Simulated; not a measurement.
# SrO (Fm-3m) as a reference phase

A reference phase for chemical potentials: SrO (Fm-3m).

Method: plane-wave PAW DFT, r2SCAN; relaxation of a reference phase for chemical potentials; PAW set soft_1.

### 1. Set-up

The structure is cubic, space group Fm-3m (No. 225). Conventional cell: a = 5.168 Å, b = 5.168 Å, c = 5.168 Å, α = 90.00°, β = 90.00°, γ = 90.00°. Nearest to Sr lie 6 O at 2.58 Å. Nearest to O lie 6 Sr at 2.58 Å. Farther neighbours and most contacts between anions are not listed.

### 2. Reference phase

Lattice and positions are set free, within the symmetry that the program keeps.

r2scan/input.yaml reads:

```yaml
crystal:
  lattice:
    - [0.0, 2.5837847, 2.5837847]
    - [2.5837847, 0.0, 2.5837847]
    - [2.5837847, 2.5837847, 0.0]
  atoms:
    - { symbol: Sr, position: [0.5, 0.5, 0.5] }
    - { symbol: O, position: [0.0, 0.0, 0.0] }
basis:
  ecutwfc: 500
  xc_grid: 2
hamiltonian:
  xc: r2scan
  pseudopotentials: { kind: paw, paw: { folder: soft_1 } }
kpoints:
  mp_grid: { grid: [9, 9, 9] }
scf:
  occupations: { method: fermi_dirac, width: 0.01 }
  max_iter: 150
output:
  forces: true
  stress: true
relax:
  f_tol: 0.01
  max_steps: 60
  cell: {}
checkpoint:
  write: "../r2scan.run"
  compress: false
  write_wavefunctions: false
  write_every: 100000
```

Run with:

```bash
> dft run input.yaml --threads 4 --pin off --max-ram 6594MiB --backend cpu --events-out ev --progress --plain --runs-dir out
```

Numbers of over 12 decimals in the logs are rounded to 6 here.

The log of the run:

```text
[... repeated set-up lines and file paths are left out, and long positions are rounded to six places ...]
Engine: dft, aarch64-unknown-linux-gnu
Pseudopotentials: kind: paw
Pseudopotential: Sr, paw, valence charge 10, recommended cutoff 500 eV (meta_gga), soft_1/Sr.paw
Pseudopotential: O, paw, valence charge 6, recommended cutoff 500 eV (meta_gga), soft_1/O.paw
Functional definition: r2SCAN
  parameter k0 = 0.174
  parameter k1 = 0.065
  parameter a1 = 4.9479
  exchange = r2scan_x(k0 = k0, k1 = k1, a1 = a1)
  correlation = r2scan_c
Crystal: 2 atoms, lattice volume = 34.498 Å³
Basis set: ecut = 500 eV, 893 PW (Γ), exchange–correlation on 54×54×54 points (8 copies of the dense FFT grid, shifted against one another)
Bands: 12, of which v1, the nominal top of the filled ones, is band 8 counted from 1 (7 counted from 0)
Symmetry: 48 space group operations
Space group: Fm-3m (ITA 225), of the structure as read, at distance tolerance 3.3e-5 Å
k-points: 35 of 729
Non-local potential: Sr, projectors of the file, l = 0: 3, l = 1: 2, l = 2: 2
Non-local potential: O, projectors of the file, l = 0: 2, l = 1: 2, l = 2: 1
PAW form: soft (Blöchl's): semilocal exchange-correlation on the pseudo side does not see the compensation charge
PAW frozen core: Sr, regenerated for the run's functional (the file was generated under x = pbe(κ = 0.804, μ = 0.219515), c = pbe(β = 0.066725))
PAW frozen core: O, regenerated for the run's functional (the file was generated under x = pbe(κ = 0.804, μ = 0.219515), c = pbe(β = 0.066725))
PAW one-centre angular grid: Sr, 302 points (default); XC on 160 Gauss nodes
PAW one-centre angular grid: O, 302 points (default); XC on 160 Gauss nodes
Initial density: superposition of atomic densities (chi_scale 0.1, normalization cell, long waves kept (reshape's long-wave potential 0.00 eV rms))
Initial wavefunctions: pseudopotential atomic-orbital guess
Functional: x = r2scan, c = r2scan; τ floored in thin density (d = 2e-4 eV/Å³)
SCF iter   1: F=—  HF=-4127.081308 eV  |F-HF|=—  |Δ(HF+E_count)|=         —  Δρ=7.46e-2  dr2=1.49e0  dr2_τ=6.79e-2  ethr=3.10e-3  ⟨swp⟩=9.5  Hψ=3570  notcnv=0
preconditioner: auto → none  [insulator: Δε(μ)=2.677 eV  Ē_g=16.877 eV  σ=0.010 eV  W_gap=1.00  n_scr=8 (ndim 8)  ℏωp=23.7 eV  f_vac=0.000  D(μ)=0.00/eV (n_scr^D=0)  ε∞_Penn≈3.0]
SCF iter   2: F=—  HF=-4127.225473 eV  |F-HF|=—  |Δ(HF+E_count)|=   1.44e-1  Δρ=5.00e-2  dr2=9.77e-1  dr2_τ=1.10e-1  ethr=3.10e-3  ⟨swp⟩=2.9  Hψ=1149  notcnv=0
SCF iter   3: F=—  HF=-4127.038934 eV  |F-HF|=—  |Δ(HF+E_count)|=   1.87e-1  Δρ=1.63e-2  dr2=6.71e-2  dr2_τ=6.26e-3  ethr=3.10e-3  ⟨swp⟩=2.1  Hψ=669  notcnv=0
SCF iter   4: F=—  HF=-4127.070810 eV  |F-HF|=—  |Δ(HF+E_count)|=   3.19e-2  Δρ=3.13e-3  dr2=2.22e-3  dr2_τ=1.03e-3  ethr=4.19e-4  ⟨swp⟩=3.0  Hψ=806  notcnv=0
SCF iter   5: F=—  HF=-4127.071830 eV  |F-HF|=—  |Δ(HF+E_count)|=   1.02e-3  Δρ=4.42e-4  dr2=2.49e-5  dr2_τ=7.45e-6  ethr=1.39e-5  ⟨swp⟩=2.5  Hψ=708  notcnv=0
SCF iter   6: F=—  HF=-4127.071862 eV  |F-HF|=—  |Δ(HF+E_count)|=   3.23e-5  Δρ=1.27e-4  dr2=5.20e-6  dr2_τ=3.89e-7  ethr=1.56e-7  ⟨swp⟩=3.0  Hψ=703  notcnv=0
SCF iter   7: F=-4127.071861 eV  HF=-4127.071861 eV  |F-HF|=1.88e-9  |Δ(HF+E_count)|=   1.07e-6  Δρ=9.22e-6  dr2=1.26e-8  dr2_τ=2.33e-9  ethr=6.25e-10  ⟨swp⟩=4.5  Hψ=1939  notcnv=0
SCF 1 converged in 7 iterations: F = -4127.071861 eV  dr2 = 1.26e-8
  greatest PAW one-centre occupation: 0.989 electrons in one spin orbital (limit 2), on the Sr atom at site 0 (counted from 0), in its partial waves of l = 0
relax step   1: F+E_penalty+E_count = -4127.07186099 eV  Δ(F+E_penalty+E_count) = +0.000e0 eV  max|allowed force component| = 1.578e-30 eV/Å  Δτ_max = 0.0000 Å  P = -0.395 GPa  Ω = 34.498 Å³  (7 SCF iters, dr2 threshold 1.00e-7 eV, accepted)
[... the SCF cycles and remarks between the steps are left out from here to the last step ...]
relax step   2: F+E_penalty+E_count = -4127.07191478 eV  Δ(F+E_penalty+E_count) = -5.379e-5 eV  max|allowed force component| = 1.150e-30 eV/Å  Δτ_max = 0.0000 Å  P = +0.421 GPa  Ω = 34.198 Å³  energy of the carried Pulay correction = +7.245e-5 eV  (4 SCF iters, dr2 threshold 2.00e-7 eV, rejected (line search))
relax step   3: F+E_penalty+E_count = -4127.07207809 eV  Δ(F+E_penalty+E_count) = -2.171e-4 eV  max|allowed force component| = 7.889e-31 eV/Å  Δτ_max = 0.0000 Å  P = -0.003 GPa  Ω = 34.352 Å³  energy of the carried Pulay correction = +3.514e-5 eV  (7 SCF iters, accepted)
Initial wavefunctions: pseudopotential atomic-orbital guess (no wavefunctions were taken with the density)
iter 1 solved again at ethr=1.81e-6 eV; its pass at ethr=3.10e-3 eV (dr2=2.90e-4 eV) is discarded
SCF iter   1: F=—  HF=-4127.072032 eV  |F-HF|=—  |Δ(HF+E_count)|=         —  Δρ=1.21e-5  dr2=1.24e-8  dr2_τ=1.34e-8  ethr=1.81e-6  ⟨swp⟩=3.1  Hψ=4887  notcnv=0
eigensolver tolerance schedule: the retry pair's looser diagonalisation over-reported the residual by 23406.38 of it (diagonalisation noise at an unbounded share of the residual, at the tolerance the schedule requests for it); [...]
SCF iter   2: F=—  HF=-4127.072037 eV  |F-HF|=—  |Δ(HF+E_count)|=   5.29e-6  Δρ=1.07e-5  dr2=3.02e-8  dr2_τ=4.36e-9  ethr=7.75e-11  ⟨swp⟩=3.9  Hψ=1083  notcnv=0
SCF iter   3: F=—  HF=-4127.072037 eV  |F-HF|=—  |Δ(HF+E_count)|=   5.24e-9  Δρ=4.62e-6  dr2=1.90e-9  dr2_τ=9.64e-10  ethr=7.75e-11  ⟨swp⟩=2.0  Hψ=525  notcnv=0
SCF iter   4: F=—  HF=-4127.072037 eV  |F-HF|=—  |Δ(HF+E_count)|=   1.69e-9  Δρ=1.84e-6  dr2=1.13e-9  dr2_τ=6.44e-11  ethr=1.19e-11  ⟨swp⟩=2.0  Hψ=665  notcnv=0
SCF iter   5: F=—  HF=-4127.072037 eV  |F-HF|=—  |Δ(HF+E_count)|=  1.75e-10  Δρ=9.45e-7  dr2=3.01e-10  dr2_τ=1.00e-11  ethr=7.05e-12  ⟨swp⟩=1.0  Hψ=420  notcnv=0
SCF iter   6: F=—  HF=-4127.072037 eV  |F-HF|=—  |Δ(HF+E_count)|=  5.73e-11  Δρ=4.10e-7  dr2=5.58e-11  dr2_τ=2.48e-12  ethr=1.88e-12  ⟨swp⟩=1.1  Hψ=423  notcnv=0
SCF iter   7: F=-4127.072037 eV  HF=-4127.072037 eV  |F-HF|=4.55e-12  |Δ(HF+E_count)|=  7.28e-12  Δρ=8.94e-8  dr2=2.55e-12  dr2_τ=1.36e-13  ethr=1.00e-12  ⟨swp⟩=6.9  Hψ=1863  notcnv=0
SCF 4 converged in 7 iterations: F = -4127.072037 eV  dr2 = 2.55e-12
relax step   4: F+E_penalty+E_count = -4127.07203686 eV  Δ(F+E_penalty+E_count) = +4.123e-5 eV  max|allowed force component| = 8.382e-31 eV/Å  Δτ_max = 0.0000 Å  P = -0.002 GPa  Ω = 34.352 Å³  stress off target by 1.97e-3 GPa  SCF on the basis re-selected at this cell (its energy is not comparable with the rows above)  (7 SCF iters)
basis re-selected at this cell: Δ(F+E_penalty+E_count) = +4.123e-5 eV, ΔP = +0.001 GPa vs the last step (what re-selecting the basis moved, of the pressure what is left beyond the Pulay correction that the steps carried, after the strain that the cell walked [...]
SCF converged after 7 iterations
Free energy (F): -4127.072037 eV
Harris-Foulkes:  -4127.072037 eV  (|F-HF|=4.55e-12)
Internal energy: -4127.072037 eV  (E = F + TS)
E sigma→0 (E₀):  -4127.072037 eV
Fermi energy:    9.441104 eV
--- Per-component energies (eV) ---
  E_band       = -71.193508
  E_kinetic    = 405.563276
  E_local      = -886.842253  (includes V_loc(G=0)·N_el)
  E_nonlocal   = 284.275381
  E_hartree    = 236.931810
  E_xc         = -238.087006
  E_vxc        = -275.821948  (∫ρ·V_xc dr)
  E_paw        = -2876.292704  (= ΣΔE_a)
  E_vpaw       = -88.048238  (= ΣTr[D̂ρ^β])
  E_aug_tail   = 0.000281  (compensation charges beyond the density's cutoff)
  E_vtau       = 15.816404  (kinetic-family band-sum trace: ∫τ·v_τ [+ j·A + Jᵃ·Aᵃ] dr)
  E_ewald      = -1052.442845
  E_core_change = -0.177977  (= ΣΔE_core)
  E_smearing   = -0.000000  (= −TS)
  E_closure    = 0.000000  (closes the sum)
  Σ components = -4127.072037   (vs F -4127.072037, Δ=0.00e0)
--- Forces (eV/Å), atoms counted from 1 ---
  atom   1  Sr    -0.00000000     0.00000000    -0.00000000
  atom   2  O     -0.00000000     0.00000000     0.00000000
  max |Σ_I F_I| component: 1.74e-30 eV/Å
--- Stress (GPa, compression-positive) ---
       -0.001972      -0.000000      -0.000000
       -0.000000      -0.001972      -0.000000
       -0.000000      -0.000000      -0.001972
  P = ⅓ Tr σ = -0.0020 GPa (-0.020 kbar)
--- Relaxed structure (3 steps of the walk, 2 accepted, 1 SCFs on fresh bases) ---
  F+E_penalty+E_count = -4127.07203686 eV   max|allowed force component| = 8.382e-31 eV/Å   (the final SCF, on the basis selected at the relaxed cell)
  cell:  # Å, volume = 34.3525 Å³
    - [0, 2.580137, 2.580137]
    - [2.580137, 0, 2.580137]
    - [2.580137, 2.580137, 0]
  atoms:
    - { symbol: Sr, position: [0.5, 0.5, 0.5] }
    - { symbol: O, position: [0, 0, 0] }
```

Elapsed: 5.6 s, on 4 threads of Arm Neoverse N1, shared host; peak memory 0.29 GiB.

The steps of the relaxation:

| step | energy less that of the first step (eV) | largest force component (eV/Å) | pressure (GPa) | volume (Å³) |
| --- | --- | --- | --- | --- |
| 1 | 0.0000 | 0.0000 | -0.39 | 34.50 |
| 2 | -0.0001 | 0.0000 | 0.42 | 34.20 |
| 3 | -0.0002 | 0.0000 | 0.00 | 34.35 |
| 4* | -0.0002 | 0.0000 | 0.00 | 34.35 |

Relaxation steps marked * repeat the geometry before them on a plane-wave basis chosen anew for their cell, so energy and pressure can jump there. Relaxation step 2 was tried and not accepted.

Forces are held to the 48 operations that the run works with; a distortion that breaks them can't arise in this run.

| conventional cell, symmetrised | before | after | change |
| --- | --- | --- | --- |
| a (Å) | 5.168 | 5.160 | -0.1 % |
| b (Å) | 5.168 | 5.160 | -0.1 % |
| c (Å) | 5.168 | 5.160 | -0.1 % |
| volume (Å³/atom) | 17.25 | 17.18 | -0.4 % |

The relaxed structure:

```
Sr O
1.0
     0.00000    2.58014    2.58014
     2.58014    0.00000    2.58014
     2.58014    2.58014    0.00000
Sr O
1 1
Direct
  0.50000 0.50000 0.50000
  0.00000 0.00000 0.00000
```

Numbers from this step:

* energy per atom on the program's zero: -2063.5360 eV

### 3. Results

| Property | Result |
| --- | --- |
| formation energy from Sr (fcc) and O (O2 molecule) | -2.975 eV/atom |
| volume per atom, start and end | 17.25 and 17.18 Å³ |
| cell vectors at the end, lengths | 3.649, 3.649, 3.649 Å |

What this shows: The cell shrank by 0.4 % in volume. The energy per atom is on the program's own zero and has a meaning only in differences between runs alike.

[Logs are printed without paths, hosts, clocks, repeated set-up lines and the standing remarks that a program may print on its own settings, such as how far it seeks lower states.]

[Elemental Th, Pa, Ac and Ra were run at their measured lattice, without relaxation.]

[Hosts, paths, dates, database ids (printed as entryN), source tags and the programs' standing remarks are cut or masked in the printed files.]
